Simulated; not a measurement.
An input for the program (SnS2 (P-3m1)):

```yaml
crystal:
  lattice:
    - [3.6456, 0.0, 0.0]
    - [-1.8228, 3.157182, 0.0]
    - [0.0, 0.0, 5.8934]
  atoms:
    - { symbol: Sn, position: [0.0, 0.0, 0.0] }
    - { symbol: S, position: [0.3333333333, 0.6666666667, 0.252241485] }
    - { symbol: S, position: [0.6666666667, 0.3333333333, 0.747758515] }
kpoints:
  mp_grid: { grid: [6, 6, 4] }
hamiltonian:
  xc: pbe
scf:
  occupations: { method: fixed }
gw:
  n_empty_bands: 282
  ecut_chi: 150
  qp_bands: [v2, c2]
  qp_kpoints: band_edges
  screening: { model: contour_deformation }
```

```sh
dft run input.yaml --threads 3 --pin off --max-ram 92160MiB --backend cuda --events-out ev --progress --plain --runs-dir out --devices 1 --max-vram 13GiB
```

**Question.** How long will it take on 1 × NVIDIA H100 80GB HBM3 (shared by 6 runs) with 3 threads of AMD EPYC 7R13 (Zen 3), shared host, and how much memory?

It took 46 s; on shared hardware allow 23 s to 92 s. Peak host memory was 1.6 GiB. The sizes that set the cost: 1315 plane waves a state, 24 irreducible k points, 295 bands summed, 287 plane waves in the screening and 7 SCF cycles.

The screening grows as filled bands × empty bands × pairs of k points, times the square of the screening basis for the matrix.

[Paths, hosts, dates, memory and timing lines, banners, echoed tables and standing remarks are left out of the program output.]

[Logs are printed without paths, hosts, clocks, repeated set-up lines and the standing remarks that a program may print on its own settings, such as how far it seeks lower states.]

[Runs of the session that timed out or met a known fault of the program may be left out.]

[Cells called generated may have been cut or substituted from an entry of the Crystallography Open Database or the Materials Project.]

[Hosts, paths, dates, database ids (printed as entryN), source tags and the programs' standing remarks are cut or masked in the printed files.]
